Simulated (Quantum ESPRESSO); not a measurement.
# E(M) of RbFeF3, part 2 of 2

How stiff is the total moment of RbFeF3, and does E(M) have further minima?

Quantum ESPRESSO 7.5; PBEsol; plane waves with GBRV 1.5 PBEsol potentials, no spin-orbit coupling.

So far, absolute magnetization (μB): step 2 (the free run) 4.02; step 3 (moment fixed at 0 μB) 0.012; step 4 (moment fixed at 0.675 μB) 0.718.

## 5. Moment fixed at 1.35 μB

Input file pw.in:

```
&CONTROL
  calculation = 'scf'
  prefix = 'pwscf'
  outdir = './tmp'
  pseudo_dir = './pseudo'
  disk_io = 'nowf'
/
&SYSTEM
  ibrav = 0
  nat = 5
  ntyp = 3
  ecutwfc = 40
  ecutrho = 280
  nbnd = 36
  occupations = 'smearing'
  smearing = 'fd'
  degauss = 0.00999582
  nspin = 2
  starting_magnetization(1) = 0
  starting_magnetization(2) = 0.0844
  starting_magnetization(3) = 0
  tot_magnetization = 1.35
/
&ELECTRONS
  conv_thr = 1d-08
  electron_maxstep = 150
  mixing_beta = 0.3
/
ATOMIC_SPECIES
Rb     85.4678 rb_pbesol_v1.uspp.F.UPF
Fe     55.8450 fe_pbesol_v1.5.uspp.F.UPF
F      18.9984 f_pbesol_v1.4.uspp.F.UPF
CELL_PARAMETERS bohr
   7.9759576056    0.0000000000    0.0000000000
   0.0000000000    7.9759576056    0.0000000000
   0.0000000000    0.0000000000    7.9759576056
ATOMIC_POSITIONS crystal
Rb      0.0000000000    0.0000000000    0.0000000000
Fe      0.5000000000    0.5000000000    0.5000000000
F       0.0000000000    0.5000000000    0.5000000000
F       0.5000000000    0.0000000000    0.5000000000
F       0.5000000000    0.5000000000    0.0000000000
K_POINTS automatic
6 6 6 0 0 0
```

Command:

```
$ OMP_NUM_THREADS=1 mpirun -n 2 pw.x -nk 2 -in pw.in > pw.out
```

The program printed:

```text
     [... lines left out ...]
Program PWSCF v.7.5 starts
     [... lines left out ...]
     number of atoms/cell      =            5
     [... lines left out ...]
     number of electrons       =        46.00 (up:  23.68, down:  22.32)
     number of Kohn-Sham states=           36
     kinetic-energy cutoff     =      40.0000  Ry
     charge density cutoff     =     280.0000  Ry
     scf convergence threshold =      1.0E-08
     [... lines left out ...]
     48 Sym. Ops., with inversion, found
     [... lines left out ...]
     number of k points=    20  Fermi-Dirac smearing, width (Ry)=  0.0100
     [... lines left out ...]
     iteration # 12     ecut=    40.00 Ry     beta= 0.30
     [... lines left out ...]
     Magnetic moment per site  (integrated on atomic sphere of radius R)
     atom   1 (R=0.292)  charge=  7.3306  magn= -0.0003
     atom   2 (R=0.206)  charge= 13.4595  magn=  1.2361
     atom   3 (R=0.206)  charge=  6.6501  magn=  0.0010
     atom   4 (R=0.206)  charge=  6.6501  magn=  0.0010
     atom   5 (R=0.206)  charge=  6.6501  magn=  0.0010
     [... lines left out ...]
     the spin up/dw Fermi energies are     6.4206    7.2634 ev
!    total energy              =    -449.10325773 Ry
     estimated scf accuracy    <          8.8E-09 Ry
     smearing contrib. (-TS)   =      -0.02766325 Ry
     [... lines left out ...]
     total magnetization       =     1.35 Bohr mag/cell
     absolute magnetization    =     1.40 Bohr mag/cell
     convergence has been achieved in  12 iterations
```

Run time: 20 s. Hardware: 2 MPI ranks of Intel Xeon 6975P-C (Granite Rapids), shared host; peak memory 0.31 GiB.

This step gave:

* magnetization: 1.35 μB
* absolute magnetization: 1.404 μB
* half the difference of the two Fermi energies: -421.4 meV
* largest moment: 1.236 μB

## 6. An input with a fault

As a test, an input with a fault in it is run.

Input file pw.in:

```
&CONTROL
  calculation = 'scf'
  prefix = 'pwscf'
  outdir = './tmp'
  pseudo_dir = './pseudo'
  disk_io = 'nowf'
/
&SYSTEM
  ibrav = 0
  nat = 5
  ntyp = 3
  ecutwfc = 40
  ecutrho = 280
  nbnd = 34
  occupations = 'smearing'
  smearing = 'fd'
  nspin = 2
  starting_magnetization(1) = 0
  starting_magnetization(2) = 0.25
  starting_magnetization(3) = 0
/
&ELECTRONS
  conv_thr = 1d-08
  electron_maxstep = 50
  mixing_beta = 0.3
/
ATOMIC_SPECIES
Rb     85.4678 rb_pbesol_v1.uspp.F.UPF
Fe     55.8450 fe_pbesol_v1.5.uspp.F.UPF
F      18.9984 f_pbesol_v1.4.uspp.F.UPF
CELL_PARAMETERS angstrom
   4.2206950000    0.0000000000    0.0000000000
   0.0000000000    4.2206950000    0.0000000000
   0.0000000000    0.0000000000    4.2206950000
ATOMIC_POSITIONS crystal
Rb      0.0000000000    0.0000000000    0.0000000000
Fe      0.5000000000    0.5000000000    0.5000000000
F       0.0000000000    0.5000000000    0.5000000000
F       0.5000000000    0.0000000000    0.5000000000
F       0.5000000000    0.5000000000    0.0000000000
K_POINTS automatic
6 6 6 0 0 0
```

The program printed:

```text
     [... lines left out ...]
Program PWSCF v.7.5 starts
     Error in routine  set_occupations (1):
      smearing requires a value for gaussian broadening (degauss)
 %%%%%%%%%%%%%%%%%%%%%%%%%%%%%%%%%%%%%%%%%%%%%%%%%%%%%%%%%%%%%%%%%%%%%%%%%%%%%%
     stopping ...
```

It took 0.84 s on 2 MPI ranks; peak memory 0.05 GiB.

The input was rejected at the start.

The program's message: “set_occupations (1): smearing requires a value for gaussian broadening (degauss)”

The fault put into the input: smearing without a width.

## 7. All moments

The runs not shown differ in the target, the start and the number of states alone. The point at 4.00 μB is the free run, entered with slope zero.

The energy over the lowest by total spin moment:

| total spin moment (μB a cell) | energy over the lowest (meV a cell) |
| --- | --- |
| 0.00 | 1889 |
| 0.68 | 1808 |
| 1.35 | 1589 |
| 2.02 | 1249 |
| 2.70 | 832 |
| 3.38 | 389 |
| 4.00 | 0 |
| 4.05 | 33.7 |
| 4.72 | 1100 |
| 5.40 | 2778 |

dE/dM against total spin moment:

| total spin moment (μB a cell) | dE/dM (meV/μB) |
| --- | --- |
| 0.00 | -0.542 |
| 0.68 | -223 |
| 1.35 | -421 |
| 2.02 | -576 |
| 2.70 | -644 |
| 3.38 | -663 |
| 4.00 | 0 |
| 4.05 | 817 |
| 4.72 | 2099 |
| 5.40 | 2818 |

Table of largest site moment by total spin moment:

| total spin moment (μB a cell) | largest site moment (μB) |
| --- | --- |
| 0.00 | 8.4e-4 |
| 0.68 | 0.635 |
| 1.35 | 1.24 |
| 2.02 | 1.83 |
| 2.70 | 2.41 |
| 3.38 | 2.96 |
| 4.00 | 3.45 |
| 4.05 | 3.47 |
| 4.72 | 3.77 |
| 5.40 | 4.06 |

## 8. Summary of results

| Quantity | Value |
| --- | --- |
| moment of the free run | 4.00 μB a cell |
| energy at zero total moment | 1889 meV a cell over the lowest |

In words: At zero total moment the site moments vanish, so the 1889 meV a cell is the energy of forming them. The points show one minimum alone. The free run has a whole-number moment, and the slope goes from -663 to 817 meV/μB between its neighbours: a kink, as where a spin channel has a gap, so no stiffness is given. The cell holds one seeded atom, so opposed orders, which may lie lower, cannot form in it. Energies are free energies at an electronic temperature of 1580 K, which lowers moments and differences where the moments are itinerant. No Hubbard term acts here. In such compounds local and semilocal functionals without one often delocalise the d electrons, and can shrink or lose moments and miss the size, sign and order of the couplings. The smearing term is large for its width, so states at the Fermi level are partly filled: at this level the cell is a metal or has a gap of a few widths at most.

[Logs and program files are shortened in this print: banners, set-up blocks, solver, clock and traceback lines can be left out without a mark of their own.]

[Logs are printed without paths, hosts, clocks, repeated set-up lines and the standing remarks that a program may print on its own settings, such as how far it seeks lower states.]

[Hosts, paths, dates, database ids (printed as entryN), source tags and the programs' standing remarks are cut or masked in the printed files.]

[Where a cell is said to come from a database of computed structures, the database is the Materials Project.]
